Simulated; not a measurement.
## Charge state 0 of Al_C in C (Fd-3m)

One charge state (0) of a substitutional impurity in C (Fd-3m), run in a cell of 128 host atoms with 1 C taken out and 1 Al put in.

Main program and level: unnamed code; plane-wave PAW DFT, PBEsol; relaxation and single points of a defect supercell.

### 1. The starting structure

The cell holds 128 atoms: 127 C and 1 Al. Its edges and angles: a = 10.052 Å, b = 10.052 Å, c = 10.052 Å, α = 60.0°, β = 60.0°, γ = 60.0°. It derives from C (space group Fd-3m). Nearest the centre at fractional (0.500, 0.500, 0.500): Al85 at 0.00 Å, C86 at 1.54 Å, C54 at 1.54 Å, C78 at 1.54 Å, C84 at 1.54 Å, C53 at 2.51 Å, C55 at 2.51 Å, C83 at 2.51 Å.

The host's dielectric constants go in as inputs: 5.87 for the electrons alone, 5.87 with the ions, from a response run on this crystal (DFPT, PBEsol) at that run's own cell.

The cell's shortest repeat is 10.1 Å.

Spin is on, and the cell's moment is fixed at 1 μB.

### 2. Relaxing the atoms, PBEsol

Each atom starts 0.05 Å or so off its site in a random direction: a symmetric start keeps its symmetry, and would miss off-centre moves and Jahn–Teller distortions. Forces are taken at one point at (¼, ¼, ¼). The electron count is odd, so at least one spin is unpaired; this run locks the moment at 1 μB.

File q0_M1.relax/input.yaml:

```yaml
crystal:
  lattice:
    - [0.0, 7.10752372, 7.10752372]
    - [7.10752372, 0.0, 7.10752372]
    - [7.10752372, 7.10752372, 0.0]
  atoms:
    - { symbol: C, position: [0.0, 0.0, 0.0] }
    - { symbol: C, position: [0.0625, 0.0625, 0.0625] }
[... 19 atom lines left out ...]
    - { symbol: C, position: [0.0625, 0.5625, 0.5625] }
[... 1 atom line left out ...]
    - { symbol: C, position: [0.0625, 0.5625, 0.8125] }
[... 21 atom lines left out ...]
    - { symbol: C, position: [0.3125, 0.3125, 0.5625] }
    - { symbol: C, position: [0.25, 0.25, 0.75] }
    - { symbol: C, position: [0.3125, 0.3125, 0.8125] }
[... 3 atom lines left out ...]
    - { symbol: C, position: [0.3125, 0.5625, 0.3125] }
    - { symbol: C, position: [0.25, 0.5, 0.5] }
    - { symbol: C, position: [0.3125, 0.5625, 0.5625] }
    - { symbol: C, position: [0.25, 0.5, 0.75] }
    - { symbol: C, position: [0.3125, 0.5625, 0.8125] }
[... 2 atom lines left out ...]
    - { symbol: C, position: [0.25, 0.75, 0.25] }
    - { symbol: C, position: [0.3125, 0.8125, 0.3125] }
    - { symbol: C, position: [0.25, 0.75, 0.5] }
    - { symbol: C, position: [0.3125, 0.8125, 0.5625] }
    - { symbol: C, position: [0.25, 0.75, 0.75] }
[... 6 atom lines left out ...]
    - { symbol: C, position: [0.5625, 0.0625, 0.5625] }
[... 1 atom line left out ...]
    - { symbol: C, position: [0.5625, 0.0625, 0.8125] }
[... 3 atom lines left out ...]
    - { symbol: C, position: [0.5625, 0.3125, 0.3125] }
    - { symbol: C, position: [0.5, 0.25, 0.5] }
    - { symbol: C, position: [0.5625, 0.3125, 0.5625] }
    - { symbol: C, position: [0.5, 0.25, 0.75] }
    - { symbol: C, position: [0.5625, 0.3125, 0.8125] }
[... 1 atom line left out ...]
    - { symbol: C, position: [0.5625, 0.5625, 0.0625] }
    - { symbol: C, position: [0.5, 0.5, 0.25] }
    - { symbol: C, position: [0.5625, 0.5625, 0.3125] }
    - { symbol: Al, position: [0.5, 0.5, 0.5] }
    - { symbol: C, position: [0.5625, 0.5625, 0.5625] }
    - { symbol: C, position: [0.5, 0.5, 0.75] }
    - { symbol: C, position: [0.5625, 0.5625, 0.8125] }
[... 1 atom line left out ...]
    - { symbol: C, position: [0.5625, 0.8125, 0.0625] }
    - { symbol: C, position: [0.5, 0.75, 0.25] }
    - { symbol: C, position: [0.5625, 0.8125, 0.3125] }
    - { symbol: C, position: [0.5, 0.75, 0.5] }
    - { symbol: C, position: [0.5625, 0.8125, 0.5625] }
[... 7 atom lines left out ...]
    - { symbol: C, position: [0.8125, 0.0625, 0.5625] }
[... 4 atom lines left out ...]
    - { symbol: C, position: [0.75, 0.25, 0.25] }
    - { symbol: C, position: [0.8125, 0.3125, 0.3125] }
    - { symbol: C, position: [0.75, 0.25, 0.5] }
    - { symbol: C, position: [0.8125, 0.3125, 0.5625] }
    - { symbol: C, position: [0.75, 0.25, 0.75] }
[... 2 atom lines left out ...]
    - { symbol: C, position: [0.8125, 0.5625, 0.0625] }
    - { symbol: C, position: [0.75, 0.5, 0.25] }
    - { symbol: C, position: [0.8125, 0.5625, 0.3125] }
    - { symbol: C, position: [0.75, 0.5, 0.5] }
[... 5 atom lines left out ...]
    - { symbol: C, position: [0.75, 0.75, 0.25] }
[... 4 atom lines left out ...]
    - { symbol: C, position: [0.8125, 0.8125, 0.8125] }
  host:
    repeats: [4, 4, 4]
    atoms:
      - { symbol: C, position: [0.0, 0.0, 0.0] }
      - { symbol: C, position: [0.25, 0.25, 0.25] }
basis:
  ecutwfc: 420
  xc_grid: 2
hamiltonian:
  xc: pbesol
  pseudopotentials: { kind: paw, paw: { folder: soft_1 }, xc_functional: pbe }
kpoints:
  mp_grid: { grid: [1, 1, 1], shift: [0.25, 0.25, 0.25] }
magnetization:
  spin_polarized: true
  initial_magnetization: 1
  spin_locking: { lock_magnetization: hard }
scf:
  occupations: { method: fixed }
  max_iter: 80
output:
  forces: true
  charged_corrections:
    epsilon: 5.87
    static_epsilon: 5.87
    defect_position: [0.5, 0.5, 0.5]
relax:
  f_tol: 0.02
  max_steps: 80
  random_displacement: { amplitude: 0.05, seed: 6932 }
checkpoint:
  write: "../q0_M1.relax.run"
  compress: false
  write_wavefunctions: true
  write_every: 100000
```

The run is started by

```sh
> dft run input.yaml --threads 4 --pin off --max-ram 7536MiB --backend cpu --events-out ev --progress --plain --runs-dir out
```

Numbers of over 12 decimals in the logs are rounded to 6 here.

Output:

```text
[... repeated set-up lines and file paths are left out, and long positions are rounded to six places ...]
Engine: dft, aarch64-unknown-linux-gnu
Pseudopotentials: kind: paw
Pseudopotential: C, paw, valence charge 4, recommended cutoff 420 eV (normal), soft_1/C.paw
Pseudopotential: Al, paw, valence charge 3, recommended cutoff 420 eV (normal), soft_1/Al.paw
Functional definition: PBEsol
  exchange = pbesol_x
  correlation = pbesol_c
Crystal: 128 atoms, lattice volume = 718.100 Å³
Basis set: ecut = 420 eV, 14163 PW (Γ), exchange–correlation on 144×144×144 points (8 copies of the dense FFT grid, shifted against one another)
Bands: 384, of which v1, the nominal top of the filled ones, is band 256 counted from 1 (255 counted from 0)
Symmetry: 1 space group operations
k-points: 1
Non-local potential: C, projectors of the file, l = 0: 2, l = 1: 2, l = 2: 1
Non-local potential: Al, projectors of the file, l = 0: 2, l = 1: 2, l = 2: 1
PAW form: soft (Blöchl's): semilocal exchange-correlation on the pseudo side does not see the compensation charge
PAW frozen core: C, regenerated for the run's functional, and the local potential with it (the file was generated under x = pbe(κ = 0.804, μ = 0.219515), c = pbe(β = 0.066725))
PAW frozen core: Al, regenerated for the run's functional, and the local potential with it (the file was generated under x = pbe(κ = 0.804, μ = 0.219515), c = pbe(β = 0.066725))
PAW one-centre angular grid: C, 110 points (default); XC on 64 Gauss nodes
PAW one-centre angular grid: Al, 110 points (default); XC on 64 Gauss nodes
Initial density: superposition of atomic densities (chi_scale 0.1, normalization cell, long waves kept (reshape's long-wave potential 0.15 eV rms))
Starting moments: Σ|m| = 1 μB on 128 of 128 sites
Initial wavefunctions: pseudopotential atomic-orbital guess
Functional: x = pbesol(κ = 0.804, μ = 0.123457), c = pbesol(β = 0.046)
SCF iter   1: F=—  HF=-31870.565087 eV  |F-HF|=—  |Δ(HF+E_count)|=         —  Δρ=7.37e-2 (↑7.37e-2 ↓7.31e-2)  dr2=1.27e2  dr2_m=7.83e-3  M=1.000 μB ∫|m|=1.001 μB  β_m=0.30  ethr=3.10e-3  ⟨swp⟩=5.0  Hψ=2610  notcnv=0  defer=240
preconditioner: auto → Resta (q_TF=auto, 2.578 Å⁻¹)  ε∞=4.3  [insulator: Δε(μ)=0.115 eV  Ē_g=17.174 eV  n_scr=180 (ndim 8)  ℏωp=31.3 eV  f_vac=0.000  ε∞_Penn≈4.3]
spin=Collinear: Resta preconditioning applied to the charge; magnetization (m = ρ↑ − ρ↓) channel mixes plain (no charge-response kernel on spin).
SCF iter   2: F=—  HF=-31847.135945 eV  |F-HF|=—  |Δ(HF+E_count)|=    2.34e1  Δρ=5.25e-2 (↑5.25e-2 ↓5.19e-2)  dr2=6.17e1  dr2_m=5.64e-3  M=1.000 μB ∫|m|=1.007 μB  β_m=0.65  ethr=3.10e-3  ⟨swp⟩=4.0  Hψ=1315  notcnv=0  defer=245
SCF iter   3: F=—  HF=-31824.313095 eV  |F-HF|=—  |Δ(HF+E_count)|=    2.28e1  Δρ=7.83e-3 (↑5.64e-3 ↓7.83e-3)  dr2=1.03e0  dr2_m=4.75e-2  M=1.000 μB ∫|m|=1.063 μB  β_m=0.73  ethr=3.10e-3  ⟨swp⟩=3.0  Hψ=1464  notcnv=0  defer=245
SCF iter   4: F=—  HF=-31824.282067 eV  |F-HF|=—  |Δ(HF+E_count)|=   3.10e-2  Δρ=2.82e-3 (↑2.05e-3 ↓2.82e-3)  dr2=1.72e-1  dr2_m=3.67e-3  M=1.000 μB ∫|m|=1.054 μB  β_m=0.69  ethr=2.01e-4  ⟨swp⟩=3.5  Hψ=1423  notcnv=0  defer=252
SCF iter   5: F=—  HF=-31824.274299 eV  |F-HF|=—  |Δ(HF+E_count)|=   7.77e-3  Δρ=1.05e-3 (↑8.69e-4 ↓1.05e-3)  dr2=1.26e-2  dr2_m=6.42e-4  M=1.000 μB ∫|m|=1.056 μB  β_m=0.79  ethr=3.36e-5  ⟨swp⟩=3.0  Hψ=897  notcnv=0  defer=253
SCF iter   6: F=—  HF=-31824.282684 eV  |F-HF|=—  |Δ(HF+E_count)|=   8.39e-3  Δρ=3.15e-4 (↑2.20e-4 ↓3.15e-4)  dr2=1.63e-3  dr2_m=6.19e-5  M=1.000 μB ∫|m|=1.059 μB  β_m=0.74  ethr=2.47e-6  ⟨swp⟩=2.5  Hψ=990  notcnv=0  defer=253
SCF iter   7: F=—  HF=-31824.282354 eV  |F-HF|=—  |Δ(HF+E_count)|=   3.30e-4  Δρ=7.17e-5 (↑5.28e-5 ↓7.17e-5)  dr2=7.40e-5  dr2_m=3.84e-6  M=1.000 μB ∫|m|=1.059 μB  β_m=0.73  ethr=3.19e-7  ⟨swp⟩=3.0  Hψ=1349  notcnv=0  defer=252
SCF iter   8: F=—  HF=-31824.282389 eV  |F-HF|=—  |Δ(HF+E_count)|=   3.54e-5  Δρ=1.56e-5 (↑1.54e-5 ↓1.56e-5)  dr2=2.59e-6  dr2_m=1.27e-7  M=1.000 μB ∫|m|=1.059 μB  β_m=0.80  ethr=1.96e-9  ⟨swp⟩=4.0  Hψ=1868  notcnv=0
SCF iter   9: F=-31824.282393 eV  HF=-31824.282393 eV  |F-HF|=7.17e-9  |Δ(HF+E_count)|=   3.44e-6  Δρ=4.11e-6 (↑3.51e-6 ↓4.11e-6)  dr2=2.27e-7  dr2_m=1.66e-8  M=1.000 μB ∫|m|=1.059 μB  ethr=5.08e-10  ⟨swp⟩=3.0  Hψ=1376  notcnv=0
SCF 1 converged in 9 iterations: F = -31824.282393 eV  dr2 = 2.27e-7
  greatest PAW one-centre occupation: 0.770 electrons in one spin orbital (limit 2), on the Al atom at site 84 (counted from 0), in its partial waves of l = 0
relax step   1: F+E_penalty+E_count = -31824.28239288 eV  Δ(F+E_penalty+E_count) = +0.000e0 eV  max|allowed force component| = 1.373e1 eV/Å  Δτ_max = 0.0000 Å  (9 SCF iters, dr2 threshold 1.00e-5 eV, accepted)
[... the SCF cycles and remarks between the steps are left out from here to the last step ...]
relax step   2: F+E_penalty+E_count = -31836.20685042 eV  Δ(F+E_penalty+E_count) = -1.192e1 eV  max|allowed force component| = 5.694e0 eV/Å  Δτ_max = 0.1453 Å  (6 SCF iters, dr2 threshold 1.00e-4 eV, accepted)
relax step   3: F+E_penalty+E_count = -31839.17897834 eV  Δ(F+E_penalty+E_count) = -2.972e0 eV  max|allowed force component| = 1.189e0 eV/Å  Δτ_max = 0.1454 Å  (44 SCF iters, dr2 threshold 1.00e-4 eV, accepted)
relax step   4: F+E_penalty+E_count = -31839.17388404 eV  Δ(F+E_penalty+E_count) = +5.094e-3 eV  max|allowed force component| = 1.314e0 eV/Å  Δτ_max = 0.0708 Å  (8 SCF iters, dr2 threshold 8.84e-5 eV, rejected (line search))
relax step   5: F+E_penalty+E_count = -31839.24415467 eV  Δ(F+E_penalty+E_count) = -6.518e-2 eV  max|allowed force component| = 5.464e-1 eV/Å  Δτ_max = 0.0348 Å  (16 SCF iters, accepted)
relax step   6: F+E_penalty+E_count = -31838.83206392 eV  Δ(F+E_penalty+E_count) = +4.121e-1 eV  max|allowed force component| = 2.128e0 eV/Å  Δτ_max = 0.1000 Å  (6 SCF iters, dr2 threshold 1.87e-5 eV, rejected (line search))
relax step   7: F+E_penalty+E_count = -31839.25688064 eV  Δ(F+E_penalty+E_count) = -1.273e-2 eV  max|allowed force component| = 7.538e-2 eV/Å  Δτ_max = 0.0280 Å  (12 SCF iters, accepted)
relax step   8: F+E_penalty+E_count = -31839.25760150 eV  Δ(F+E_penalty+E_count) = -7.209e-4 eV  max|allowed force component| = 4.291e-2 eV/Å  Δτ_max = 0.0044 Å  (8 SCF iters, accepted)
relax step   9: F+E_penalty+E_count = -31839.25043346 eV  Δ(F+E_penalty+E_count) = +7.168e-3 eV  max|allowed force component| = 2.236e-1 eV/Å  Δτ_max = 0.0126 Å  (9 SCF iters, rejected (line search))
relax step  10: F+E_penalty+E_count = -31839.25820133 eV  Δ(F+E_penalty+E_count) = -5.998e-4 eV  max|allowed force component| = 3.266e-2 eV/Å  Δτ_max = 0.0030 Å  (12 SCF iters, accepted)
relax step  11: F+E_penalty+E_count = -31839.25851753 eV  Δ(F+E_penalty+E_count) = -3.162e-4 eV  max|allowed force component| = 5.099e-2 eV/Å  Δτ_max = 0.0056 Å  (10 SCF iters, accepted)
relax step  12: F+E_penalty+E_count = -31839.25880578 eV  Δ(F+E_penalty+E_count) = -2.882e-4 eV  max|allowed force component| = 1.827e-2 eV/Å  Δτ_max = 0.0024 Å  (8 SCF iters, dr2 threshold 1.51e-6 eV, accepted)
iter 1 solved again at ethr=1.00e-12 eV; its pass at ethr=3.10e-3 eV (dr2=2.44e-9 eV) is discarded
SCF iter   1: F=—  HF=-31839.258806 eV  |F-HF|=—  |Δ(HF+E_count)|=         —  Δρ=3.22e-7 (↑1.14e-7 ↓3.22e-7)  dr2=2.21e-9  dr2_m=1.43e-10  M=1.000 μB ∫|m|=1.075 μB  β_m=0.30  ethr=1.00e-12  ⟨swp⟩=2.0  Hψ=2112  notcnv=0  defer=241
SCF iter   2: F=-31839.258806 eV  HF=-31839.258806 eV  |F-HF|=3.13e-10  |Δ(HF+E_count)|=  1.56e-10  Δρ=2.81e-7 (↑8.31e-8 ↓2.81e-7)  dr2=5.95e-10  dr2_m=1.17e-10  M=1.000 μB ∫|m|=1.075 μB  ethr=1.00e-12  ⟨swp⟩=2.0  Hψ=781  notcnv=0
SCF 13 converged in 2 iterations: F = -31839.258806 eV  dr2 = 5.95e-10
relax step  13: F+E_penalty+E_count = -31839.25880578 eV  Δ(F+E_penalty+E_count) = -1.386e-9 eV  max|allowed force component| = 1.827e-2 eV/Å  Δτ_max = 0.0000 Å  (2 SCF iters, accepted)
NSCF: frozen V_eff on 1 k-points
the band table was solved once a step of the walk had ended and its energy, with any forces and stress, was formed, with the checks that follow a solve (3656 applications of the Hamiltonian). They found nothing against the state; [...]
SCF converged after 2 iterations
Magnetization: 1.0000 μB (256.0000 up, 255.0000 down)
Absolute magnetization: 1.0789 μB (∫|ρ↑−ρ↓|, with the PAW one-centre terms)
Spin contamination: 0.0008 ħ² per cell (⟨S²⟩ above its minimum at these occupations)
Per-site moments (μB) at R_I (Å): [(0.000273992, 0.634235), (0.00159589, 0.634057), (0.000298944, 0.633834), [... 125 left out ...]
Free energy (F): -31839.258806 eV
Harris-Foulkes:  -31839.258806 eV  (|F-HF|=3.13e-10)
Internal energy: -31839.258806 eV  (E = F + TS)
E sigma→0 (E₀):  -31839.258806 eV
Fermi energy:    14.018482 (↑ 13.927037, ↓ 14.018482) eV
--- Per-component energies (eV) ---
  E_band       = 2327.413705
  E_kinetic    = 11512.507358
  E_local      = -7076.220148  (includes V_loc(G=0)·N_el)
  E_nonlocal   = 2935.721985
  E_hartree    = 1735.842357
  E_xc         = -6077.690160
  E_vxc        = -7513.165832  (∫ρ·V_xc dr)
  E_paw        = -12665.784036  (= ΣΔE_a)
  E_vpaw       = -1003.117007  (= ΣTr[D̂ρ^β])
  E_aug_tail   = 0.002601  (compensation charges beyond the density's cutoff)
  E_ewald      = -22206.337664
  E_core_change = 2.698901  (= ΣΔE_core)
  E_smearing   = -0.000000  (= −TS)
  E_closure    = -0.000000  (closes the sum)
  Σ components = -31839.258806   (vs F -31839.258806, Δ=0.00e0)
--- Forces (eV/Å), atoms counted from 1 ---
  atom   1  C      0.00034769    -0.00286824     0.00304330
  atom   2  C      0.00271277    -0.00065404     0.00350900
  [... 50 atoms left out ...]
  atom  53  C     -0.00345764     0.00396115    -0.00107990
  atom  54  C      0.00288669    -0.00048419     0.01332275
  atom  55  C      0.00240716     0.00501362    -0.00534802
  [... 5 atoms left out ...]
  atom  61  C      0.00105858     0.00247207    -0.00226866
  [... 16 atoms left out ...]
  atom  78  C      0.00666170    -0.01723195     0.01245121
  atom  79  C      0.00144924     0.00163126    -0.00369731
  [... 4 atoms left out ...]
  atom  84  C     -0.00107058    -0.00900064     0.01779677
  atom  85  Al     0.00452972     0.01800086    -0.01811513
  atom  86  C      0.00688274    -0.01826935     0.00520111
  atom  87  C     -0.00540928    -0.00516712    -0.01173052
  [... 41 atoms left out ...]
  max |Σ_I F_I| component: 2.24e-5 eV/Å
--- Band table (eV) ---
  k-point 0 ↑: bands = ["-8.0116", "-7.1487", "-6.6219", "-6.5980", [... 376 left out ...] "24.5003", "24.5188", "24.5519", "24.5560"]
  k-point 0 ↓: bands = ["-8.0014", "-7.1383", "-6.6051", "-6.5882", [... 376 left out ...] "24.5090", "24.5364", "24.5639", "24.5711"]
--- Relaxed structure (13 steps of the walk, 10 accepted, 0 SCFs on fresh bases) ---
  F+E_penalty+E_count = -31839.25880578 eV   max|allowed force component| = 1.827e-2 eV/Å
  atoms:
    - { symbol: C, position: [-0.000374, 0.000454, -9.492722593534771e-5] }
    - { symbol: C, position: [0.062191, 0.062887, 0.062477] }
    [... 50 atoms left out ...]
    - { symbol: C, position: [0.244114, 0.501564, 0.501153] }
    - { symbol: C, position: [0.283103, 0.570630, 0.573436] }
    - { symbol: C, position: [0.243294, 0.502004, 0.753423] }
    [... 5 atoms left out ...]
    - { symbol: C, position: [0.245583, 0.752986, 0.500896] }
    [... 16 atoms left out ...]
    - { symbol: C, position: [0.571981, 0.281546, 0.572537] }
    - { symbol: C, position: [0.499683, 0.247657, 0.752264] }
    [... 4 atoms left out ...]
    - { symbol: C, position: [0.572948, 0.570712, 0.283596] }
    - { symbol: Al, position: [0.499194, 0.502439, 0.499247] }
    - { symbol: C, position: [0.571807, 0.571850, 0.572162] }
    - { symbol: C, position: [0.500957, 0.502304, 0.752925] }
    [... 41 atoms left out ...]
```

It took 9.8 min on 4 threads of Arm Neoverse V1, shared host; peak memory 3.3 GiB; 38 min of CPU time.

Step by step:

```
step  energy less that of the first step (eV)  largest force component (eV/Å)
   1                                   0.0000                         13.7286
   2                                 -11.9245                          5.6943
   3                                 -14.8966                          1.1890
   4                                 -14.8915                          1.3140
   5                                 -14.9618                          0.5464
   6                                 -14.5497                          2.1276
   7                                 -14.9745                          0.0754
   8                                 -14.9752                          0.0429
   9                                 -14.9680                          0.2236
  10                                 -14.9758                          0.0327
  11                                 -14.9761                          0.0510
  12                                 -14.9764                          0.0183
  13                                 -14.9764                          0.0183
```

Relaxation steps 4, 6, 9 were tried and not accepted.

The atoms that moved most (Å, from the sites as typed, ahead of the random displacement, the mean shift of all atoms taken out):

```
atom      dx      dy      dz  length
 C78  -0.152   0.142  -0.154   0.258
 C54   0.133  -0.128  -0.152   0.239
 C84  -0.150  -0.128   0.132   0.237
 C86   0.132   0.138   0.132   0.232
C115  -0.035  -0.022   0.036   0.055
 C55   0.036  -0.021  -0.034   0.054
 C87   0.034   0.030   0.022   0.051
C117   0.022   0.030   0.034   0.050
```

The largest force component ends at 0.0183 eV/Å, within the tolerance of 0.02 eV/Å. The energy fell by 14.98 eV, counted from the randomly displaced start.

Neighbours of Al85 at the end:

```
atom  distance (Å)
 C86         1.764
 C84         1.770
 C54         1.774
 C78         1.813
 C61         2.534
 C91         2.535
 C93         2.544
C109         2.549
 C79         2.552
C117         2.557
 C87         2.558
 C83         2.559
 C53         2.559
C115         2.562
 C77         2.563
 C55         2.564
```

[end of part 1 of 2]

[Logs are printed without paths, hosts, clocks, repeated set-up lines and the standing remarks that a program may print on its own settings, such as how far it seeks lower states.]

[Hosts, paths, dates, database ids (printed as entryN), source tags and the programs' standing remarks are cut or masked in the printed files.]

[A defect's name tells the site on which it was built; relaxed atoms can leave that site.]

[For some hosts the program warned that the k-mesh of the response run may be too coarse for force constants and the static dielectric constant; such warnings are not shown here.]
